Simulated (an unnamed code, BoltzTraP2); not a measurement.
# CdTe: band edges, effective masses and transport, part 2 of 4

Wanted: the gap, valleys, effective masses and constant-relaxation-time transport of CdTe.

unnamed code; DFT LDA, scalar-relativistic, plane waves, PAW.

So far, gap on the ground-state mesh (eV): step 2 (a first look on a coarse mesh) 0.434; step 3 (relaxing cell and atoms, k-mesh 9×9×6, smearing width 0.02 eV) 0.653. The relaxed cell has a = 4.524, c = 7.428 Å (conventional setting).

### 4. Tight relaxation

The runs that follow take small differences, which need a base closer to rest than an ordinary relaxation gives.

The input, input.yaml:

```yaml
crystal:
  lattice:
    - [4.5244799247, 2.819e-07, 0.0]
    - [-2.2622402065, 3.9183144127, 0.0]
    - [0.0, 0.0, 7.427892866]
  atoms:
    - { symbol: Cd, position: [0.3333333333, 0.6666666667, 0.0004226361] }
    - { symbol: Cd, position: [0.6666666667, 0.3333333333, 0.5004226361] }
    - { symbol: Te, position: [0.3333333333, 0.6666666667, 0.3745773639] }
    - { symbol: Te, position: [0.6666666667, 0.3333333333, 0.8745773639] }
kpoints:
  mp_grid: { grid: [9, 9, 6] }
hamiltonian:
  xc: lda
scf:
  occupations: { method: fixed }
output:
  forces: true
  stress: true
  eigenvalues: true
  write_density: true
  write_potential: true
  elf: true
  volumetric_format: npy
relax:
  adjacent_minimum: "off"
  f_tol: 0.001
  max_steps: 60
  cell: { stress_tol: 0.01 }
```

Command:

```sh
dft run input.yaml --threads 2 --pin off --max-ram 5120MiB --backend cpu --events-out ev --progress --plain --runs-dir out
```

Numbers of over 12 decimals in the logs are rounded to 6 here.

What it wrote:

```text
[...]
Crystal: 4 atoms, lattice volume = 131.684 Å³
Basis set: ecut = 420 eV, 2563 PW (Γ)
Bands: 44, of which v1, the nominal top of the filled ones, is band 36 counted from 1 (35 counted from 0)
Symmetry: 12 space group operations
[...]
k-points: 48 of 486 (time reversal used)
[...]
SCF iter   1: F=—  HF=-29891.621681 eV  |F-HF|=—  |Δ(HF+E_count)|=         —  Δρ=6.46e-3  dr2=4.02e-2  ethr=1.77e-3  ⟨swp⟩=5.0  Hψ=6693  notcnv=0  defer=286
[...]
SCF iter   7: F=-29891.607675 eV  HF=-29891.607675 eV  |F-HF|=3.54e-9  |Δ(HF+E_count)|=   1.94e-7  Δρ=3.48e-6  dr2=1.64e-8  ethr=1.39e-10  ⟨swp⟩=16.9  Hψ=17262  notcnv=0
SCF 1 converged in 7 iterations: F = -29891.607675 eV  dr2 = 1.64e-8
[...]
relax step   1: F+E_penalty+E_count = -29891.60767460 eV  Δ(F+E_penalty+E_count) = +0.000e0 eV  max|allowed force component| = 1.866e-4 eV/Å  Δτ_max = 0.0000 Å  P = -0.012 GPa  Ω = 131.684 Å³  (7 SCF iters, dr2 threshold 1.00e-7 eV, accepted)
Crystal: 4 atoms, lattice volume = 131.625 Å³
[...]
SCF iter   5: F=-29891.607686 eV  HF=-29891.607686 eV  |F-HF|=7.28e-12  |Δ(HF+E_count)|=  3.64e-11  Δρ=1.73e-7  dr2=4.72e-11  ethr=1.00e-12  ⟨swp⟩=10.1  Hψ=12326  notcnv=0
SCF 2 converged in 5 iterations: F = -29891.607686 eV  dr2 = 4.72e-11
relax step   2: F+E_penalty+E_count = -29891.60768551 eV  Δ(F+E_penalty+E_count) = -1.091e-5 eV  max|allowed force component| = 1.889e-5 eV/Å  Δτ_max = 0.0001 Å  P = +0.009 GPa  Ω = 131.625 Å³  energy of the carried Pulay correction = +1.035e-5 eV  (5 SCF iters, dr2 threshold 3.76e-10 eV, accepted)
[...]
SCF iter   1: F=—  HF=-29891.607674 eV  |F-HF|=—  |Δ(HF+E_count)|=         —  Δρ=9.28e-7  dr2=7.75e-10  ethr=2.53e-7  ⟨swp⟩=3.7  Hψ=11822  notcnv=0  defer=286
eigensolver tolerance schedule: the retry pair's looser diagonalisation over-reported the residual by 235288.24 of it (diagonalisation noise at an unbounded share of the residual, at the tolerance the schedule requests for it); recorded, not acted on — ethr = c·dr2/N_el stays at c = 1.0e-1
[...]
SCF iter   2: F=—  HF=-29891.607677 eV  |F-HF|=—  |Δ(HF+E_count)|=   2.54e-6  Δρ=6.15e-7  dr2=3.70e-10  ethr=1.08e-12  ⟨swp⟩=4.0  Hψ=6262  notcnv=0  defer=285
[...]
SCF iter   5: F=-29891.607677 eV  HF=-29891.607677 eV  |F-HF|=0.00e0  |Δ(HF+E_count)|=  7.28e-12  Δρ=1.39e-8  dr2=5.38e-13  ethr=1.00e-12  ⟨swp⟩=13.6  Hψ=12453  notcnv=0
SCF 3 converged in 5 iterations: F = -29891.607677 eV  dr2 = 5.38e-13
relax step   3: F+E_penalty+E_count = -29891.60767652 eV  Δ(F+E_penalty+E_count) = +8.996e-6 eV  max|allowed force component| = 1.824e-5 eV/Å  Δτ_max = 0.0000 Å  P = +0.009 GPa  Ω = 131.625 Å³  stress off target by 9.45e-3 GPa  SCF on the basis re-selected at this cell (its energy is not comparable with the rows above)  (5 SCF iters)
[...]
SCF converged after 5 iterations
Free energy (F): -29891.607677 eV
[...]
Internal energy: -29891.607677 eV  (E = F + TS)
E sigma→0 (E₀):  -29891.607677 eV
Fermi energy:    7.645087 eV
[...]
--- Forces (eV/Å), atoms counted from 1 ---
  atom   1  Cd     0.00000000    -0.00000000    -0.00001871
  atom   2  Cd    -0.00000000     0.00000000    -0.00001871
  atom   3  Te    -0.00000000    -0.00000000     0.00001776
  atom   4  Te     0.00000000     0.00000000     0.00001776
  max |Σ_I F_I| component: 1.90e-6 eV/Å
--- Stress (GPa, compression-positive) ---
        0.008795      -0.000000       0.000000
       -0.000000       0.008795       0.000000
       -0.000000      -0.000000       0.009445
  P = ⅓ Tr σ = 0.0090 GPa (0.090 kbar)
--- Band table (eV; the first three rows and the last of 48) ---
  k-point 0: bands = [... 32 lower, 6.7886, 7.5581, 7.6451, 7.6451, 8.2997, 9.1498, 12.0822, 12.0822, ... 4 higher]
  k-point 1: bands = [... 32 lower, 6.8388, 6.8388, 7.5786, 7.5786, 8.9697, 9.2080, 12.1369, 12.1369, ... 4 higher]
  k-point 2: bands = [... 32 lower, 6.9802, 6.9802, 7.4051, 7.4051, 9.3700, 9.5434, 12.1543, 12.3001, ... 4 higher]
  k-point 47: bands = [... 32 lower, 4.9683, 4.9683, 6.3780, 6.3780, 10.4397, 10.4397, 12.5146, 12.5146, ... 4 higher]
--- Relaxed structure (2 steps of the walk, 2 accepted, 1 SCFs on fresh bases) ---
[...]
cell:  # Å, volume = 131.6249 Å³
    - [4.523693, 2.818610574205469e-7, 0]
    - [-2.261847, 3.917633, 0]
    - [0, 0, 7.427133]
  atoms:
    - { symbol: Cd, position: [0.333333, 0.666667, 0.000433962] }
    - { symbol: Cd, position: [0.666667, 0.333333, 0.500434] }
    - { symbol: Te, position: [0.333333, 0.666667, 0.374566] }
    - { symbol: Te, position: [0.666667, 0.333333, 0.874566] }
```

The job ended after 78 s (2 threads of Arm Neoverse N1, shared host; peak memory 0.49 GiB; 2.6 min of CPU time).

Little changed from the start: no atom moved by 0.005 Å and no cell edge by 0.1 %.

This step gave:

```yaml
pressure: 0.009012 GPa
volume_per_atom: 32.91 Å³
gap_on_the_ground_state_mesh: 0.6547 eV
direct_gap_on_the_ground_state_mesh: 0.6547 eV
```

ELF in the ac plane at fractional y = 0.333, with atoms of Cd and Te within 0.2 Å of it. It is the smooth field of the valence electrons, not physical close to the nuclei.

Ten even steps from '_' (0.01) to '@' (0.86), each cell a mean:
```
--::..::--++##**==--==++##**
==::..::--****==..____--**##
++::..::==##**==______::++##
++::....==##**==..__..==**##
==..__..--**##**======++****
::______::==**##******####++
..________::==++++++++++==--
__________..::::::::::::::..
............::::--====--::..
::::--::::::::==**##**==::::
--==++==--::::==##@@%%++--::
==******++--::==##%%##++::::
**######**==::--==++++--::--
**######**==::::::----::::==
**####****++::::::::::..::==
++******++==::............--
--==++==--::..____________..
..::--::::..________________
..........__________________
............::----====--::..
::..::::..::==**********++--
::::::::::==**##********##++
```
Columns run along a (4.5 Å), rows up along c (7.4 Å). Atoms in or near the plane, at fractional coordinates: Cd at (0.67, 0.50), Te at (0.67, 0.87).

Valence density in the ac plane at fractional y = 0.333, with atoms of Cd and Te within 0.2 Å of it. It is the smooth field of the valence electrons, not physical close to the nuclei.

Ten steps, logarithmic in the rise over the least value, from '0' (0 e/Å³) to '9' (23 e/Å³), each cell a mean:
```
10001123455321
10001124787531
10000125898631
00000124787521
00000012454321
00000011222210
00000001121100
00000001222100
00000012455310
00000025788521
00000126899731
11111125898631
11111113676421
11111111233211
01111000111000
00000000000000
00000000000000
00000000000000
00000000000000
00000000000000
00000001111100
00100111222211
```
Columns run along a (4.5 Å), rows up along c (7.4 Å). Atoms in or near the plane, at fractional coordinates: Cd at (0.67, 0.50), Te at (0.67, 0.87).

Electrostatic potential energy in the ac plane at fractional y = 0.333, with atoms of Cd and Te within 0.2 Å of it. With pseudopotentials it is smooth inside the atoms' cores, unlike the true potential.

Values in eV, 22 rows by 14 columns, each cell a mean:
```
  9   9   8   8   9   8   2  -8  -6   1  -3 -10   0   7
  9  10   9   9   9   7  -4  -6  12  15  14  -1  -7   5
 10  10  11  11  10   7  -6  -2  15  15  15   6  -8   4
 10  11  11  11  11   8  -4  -7  12  15  15  -2  -7   5
 11  12  12  12  11   9   3  -7  -8  -3  -6  -9   1   8
 12  12  12  12  12  11   8   4  -3  -6  -4   2   7  10
 12  12  12  12  12  11  10   8   6   5   6   8  10  11
 12  12  12  12  12  11   9   7   3   0   2   6   9  11
 11  12  12  12  11  10   6  -2 -11 -14 -12  -5   4   9
 11  11  12  11  11   9   1 -11 -17 -17 -17 -14  -2   7
 10  11  11  11  10   8  -2 -14 -17 -17 -17 -16  -6   6
  9   9   9   9   9   8  -1 -13 -17 -17 -17 -15  -4   6
  9   8   7   8   9   8   4  -6 -14 -16 -15  -9   2   8
  9   8   7   7   8   9   8   4  -2  -5  -4   2   7   9
  9   8   7   8   9  10  10   9   8   7   8   9  10  10
 11  10   9   9  10  11  11  11  11  11  11  11  11  11
 11  11  11  11  11  12  12  12  12  12  12  12  12  12
 12  11  11  11  12  12  12  12  12  12  12  12  12  12
 11  11  11  11  11  12  12  12  12  12  12  12  12  12
 11  10  10  10  11  11  11  11  11  11  11  11  11  11
 10   9   9   9  10  10  10   9   8   7   7   9  10  11
  9   8   8   8   9   9   8   4  -3  -7  -5   2   7   9
```
Columns run along a (4.5 Å; values clipped at the 3rd and 97th percentile), rows up along c (7.4 Å). Atoms in or near the plane, at fractional coordinates: Cd at (0.67, 0.50), Te at (0.67, 0.87).

### 5. Band mesh and path

Transport needs the bands over the whole zone. They are solved at fixed density on 18×18×8 points, with empty bands.

The input, input.yaml:

```yaml
crystal:
  lattice:
    - [4.5236933294, 2.819e-07, 0.0]
    - [-2.2618469088, 3.9176332013, 0.0]
    - [0.0, 0.0, 7.4271334349]
  atoms:
    - { symbol: Cd, position: [0.3333333333, 0.6666666667, 0.000433962] }
    - { symbol: Cd, position: [0.6666666667, 0.3333333333, 0.500433962] }
    - { symbol: Te, position: [0.3333333333, 0.6666666667, 0.374566038] }
    - { symbol: Te, position: [0.6666666667, 0.3333333333, 0.874566038] }
kpoints:
  mp_grid: { grid: [9, 9, 6] }
  band_path:
    path:
      - [[0.0, 0.0, 0.0], [0.5, 0.0, 0.0], [0.33333333, 0.33333333, 0.0], [0.0, 0.0, 0.0], [0.0, 0.0, 0.5], [0.5, 0.0, 0.5], [0.33333333, 0.33333333, 0.5], [0.0, 0.0, 0.5]]
      - [[0.5, 0.0, 0.5], [0.5, 0.0, 0.0]]
      - [[0.33333333, 0.33333333, 0.5], [0.33333333, 0.33333333, 0.0]]
    npoints: 8
hamiltonian:
  xc: lda
scf:
  occupations: { method: gaussian, width: 0.01 }
  n_extra_bands: 10
output:
  eigenvalues: true
  boltztrap: { nscf_kmesh: [18, 18, 8] }
checkpoint:
  read: start.run
  write: ck
  compress: false
  write_wavefunctions: false
  write_every: 100000
```

What it wrote:

```text
[...]
Crystal: 4 atoms, lattice volume = 131.625 Å³
Basis set: ecut = 420 eV, 2563 PW (Γ)
Bands: 46, of which v1, the nominal top of the filled ones, is band 36 counted from 1 (35 counted from 0)
Symmetry: 12 space group operations
[...]
k-points: 48 of 486 (time reversal used)
[...]
SCF iter   3: F=-29891.607677 eV  HF=-29891.607677 eV  |F-HF|=4.37e-11  |Δ(HF+E_count)|=  2.91e-11  Δρ=1.94e-7  dr2=3.90e-11  ethr=1.00e-12  ⟨swp⟩=1.0  Hψ=4608  notcnv=0
SCF 1 converged in 3 iterations: F = -29891.607677 eV  dr2 = 3.90e-11
[...]
NSCF: frozen V_eff on 75 k-points
[...]
SCF converged after 3 iterations
Free energy (F): -29891.607677 eV
[...]
Internal energy: -29891.607677 eV  (E = F + TS)
E sigma→0 (E₀):  -29891.607677 eV
Fermi energy:    7.972471 eV
[...]
--- Band table (eV; the first three rows and the last of 48) ---
  k-point 0: bands = [... 32 lower, 6.7886, 7.5581, 7.6451, 7.6451, 8.2997, 9.1498, 12.0822, 12.0822, ... 6 higher]
  k-point 1: bands = [... 32 lower, 6.8388, 6.8388, 7.5786, 7.5786, 8.9697, 9.2080, 12.1369, 12.1369, ... 6 higher]
  k-point 2: bands = [... 32 lower, 6.9802, 6.9802, 7.4051, 7.4051, 9.3700, 9.5434, 12.1543, 12.3001, ... 6 higher]
  k-point 47: bands = [... 32 lower, 4.9683, 4.9683, 6.3780, 6.3780, 10.4397, 10.4397, 12.5146, 12.5146, ... 6 higher]
```

The job ended after 2.1 min (2 threads; peak memory 0.73 GiB).

The electronic bands at the labelled points (eV, zero at the Fermi level of the run; v1 is the highest filled band, c1 the lowest empty one):

```
    point     v4     v3     v2     v1    c1    c2    c3    c4
        Γ  -1.18  -0.41  -0.33  -0.33  0.33  1.18  4.11  4.11
  halfway  -2.70  -1.83  -0.96  -0.77  1.98  2.25  3.96  4.42
        M  -3.24  -2.33  -1.89  -1.18  1.96  2.26  3.63  4.78
  halfway  -3.26  -2.72  -2.02  -1.78  3.00  3.00  3.23  5.03
        K  -3.59  -2.44  -2.44  -2.23  2.78  3.86  3.86  6.05
  halfway  -3.06  -2.23  -1.15  -1.10  2.42  2.99  3.73  4.00
        Γ  -1.18  -0.41  -0.33  -0.33  0.33  1.18  4.11  4.11
  halfway  -1.07  -1.07  -0.47  -0.47  1.31  1.35  4.10  4.23
        A  -0.79  -0.79  -0.79  -0.79  1.59  1.59  4.59  4.59
  halfway  -1.93  -1.93  -1.36  -1.36  2.35  2.35  3.87  3.87
        L  -1.88  -1.88  -1.82  -1.82  1.78  1.78  3.36  3.36
  halfway  -2.54  -2.54  -1.67  -1.67  2.26  2.26  3.96  3.96
        H  -3.00  -3.00  -1.59  -1.59  2.47  2.47  4.54  4.54
  halfway  -1.92  -1.92  -1.74  -1.74  2.76  2.76  3.86  3.86
        A  -0.79  -0.79  -0.79  -0.79  1.59  1.59  4.59  4.59
jump to L  -1.88  -1.88  -1.82  -1.82  1.78  1.78  3.36  3.36
  halfway  -2.75  -2.19  -1.65  -1.38  1.72  2.04  3.85  4.03
        M  -3.24  -2.33  -1.89  -1.18  1.96  2.26  3.63  4.78
jump to H  -3.00  -3.00  -1.59  -1.59  2.47  2.47  4.54  4.54
  halfway  -3.43  -2.49  -2.03  -2.03  3.15  3.15  3.29  5.35
        K  -3.59  -2.44  -2.44  -2.23  2.78  3.86  3.86  6.05
```

On this path the gap is direct, 0.65 eV, with the valence top at Γ and the conduction bottom at Γ.

### 6. Effective masses

Central differences along 13 directions give the curvature at each extremum. Two step lengths are used, which the caption names.

input.yaml, the sections that differ from step 5:

```yaml
kpoints:
  mp_grid: { grid: [9, 9, 6] }
output:
  eigenvalues: true
  eigenstates:
    kpoints:
      - [0.0, 0.0, 0.0]
      - [0.005759745, -0.002879873, 0.0]
      - [0.0, 0.004988086, 0.0]
      - [0.0, 0.0, 0.00945652]
      - [0.004072755, 0.001490731, 0.0]
      - [0.004072755, -0.005563487, 0.0]
      - [0.004072755, -0.002036378, 0.006686769]
      - [0.004072755, -0.002036378, -0.006686769]
      [... 98 more points cut here ...]
# crystal, hamiltonian, scf, checkpoint: as in step 5
```

What it wrote:

```text
[...]
Crystal: 4 atoms, lattice volume = 131.625 Å³
Basis set: ecut = 420 eV, 2563 PW (Γ)
Bands: 46, of which v1, the nominal top of the filled ones, is band 36 counted from 1 (35 counted from 0)
Symmetry: 12 space group operations
[...]
k-points: 48 of 486 (time reversal used)
[...]
SCF iter   3: F=-29891.607677 eV  HF=-29891.607677 eV  |F-HF|=4.37e-11  |Δ(HF+E_count)|=  2.91e-11  Δρ=1.94e-7  dr2=3.90e-11  ethr=1.00e-12  ⟨swp⟩=1.0  Hψ=4608  notcnv=0
SCF 1 converged in 3 iterations: F = -29891.607677 eV  dr2 = 3.90e-11
[...]
SCF converged after 3 iterations
Free energy (F): -29891.607677 eV
[...]
Internal energy: -29891.607677 eV  (E = F + TS)
E sigma→0 (E₀):  -29891.607677 eV
Fermi energy:    7.972471 eV
[...]
--- Band table (eV; the first three rows and the last of 48) ---
  k-point 0: bands = [... 32 lower, 6.7886, 7.5581, 7.6451, 7.6451, 8.2997, 9.1498, 12.0822, 12.0822, ... 6 higher]
  k-point 1: bands = [... 32 lower, 6.8388, 6.8388, 7.5786, 7.5786, 8.9697, 9.2080, 12.1369, 12.1369, ... 6 higher]
  k-point 2: bands = [... 32 lower, 6.9802, 6.9802, 7.4051, 7.4051, 9.3700, 9.5434, 12.1543, 12.3001, ... 6 higher]
  k-point 47: bands = [... 32 lower, 4.9683, 4.9683, 6.3780, 6.3780, 10.4397, 10.4397, 12.5146, 12.5146, ... 6 higher]
```

Elapsed: 70 s, on 2 threads; peak memory 0.56 GiB; 2.3 min of CPU time.

Numbers from this step:

| Item | Value |
| --- | --- |
| gap | 0.6547 eV |
| least direct gap at the extrema | 0.6547 eV |

Principal masses from central differences at 0.008 and 0.03 1/Å; none where several bands meet, where no mass tensor could be fitted or where the gap at the point is too small for a parabola. Band extrema:

```
      band  point  k1  k2  k3  valleys in the zone  degeneracy  E - E_VBM (eV)  direct gap there (eV)  m1 (m_e)  m2 (m_e)  m3 (m_e)  DOS mass of one valley (m_e)  conductivity mass (m_e)  non-parabolicity (1/eV)
conduction      Γ   0   0   0                    1           1          0.6547                 0.6547    0.0525    0.0561    0.0561                        0.0549                   0.0549                      1.4
   valence      Γ   0   0   0                    1           2               0                 0.6547         -         -         -                             -                        -                        -
```

Cartesian directions of the cell. Directional masses, by row:

```
      band  point  branch from the edge  offset from the edge (eV)  m along 100 (m_e)  m along 010 (m_e)  m along 001 (m_e)  m along 110 (m_e)  m along 101 (m_e)  m along 011 (m_e)  m along 111 (m_e)
conduction      Γ                     1                          0             0.0561             0.0561             0.0526             0.0561             0.0543             0.0543             0.0549
   valence      Γ                     1                          0               1.11               1.12                1.1               1.11               1.11               1.11               1.11
   valence      Γ                     2                          0             0.0558             0.0558                1.1             0.0558              0.108              0.108             0.0827
   valence      Γ                     3                      0.087              0.578              0.578             0.0495              0.578             0.0897             0.0897              0.124
```

The band alignment (eV, zero at the valence-band maximum):

```
              energy (eV)
conduction Γ         0.66
   valence Γ         0.00
   valence Γ         0.00
   valence Γ        -0.09
```

The refined gap is 0.655 eV, within a few meV of the value on the ground-state mesh. Spin–orbit coupling is left out, and with these heavy atoms it can move the edges and change the masses.

(Continued in part 3 of 4.)

[Launcher and loader lines and one remark on files are left out of these logs.]

[Logs are printed without paths, hosts, clocks, repeated set-up lines and the standing remarks that a program may print on its own settings, such as how far it seeks lower states.]

[Hosts, paths, dates, database ids (printed as entryN), source tags and the programs' standing remarks are cut or masked in the printed files.]
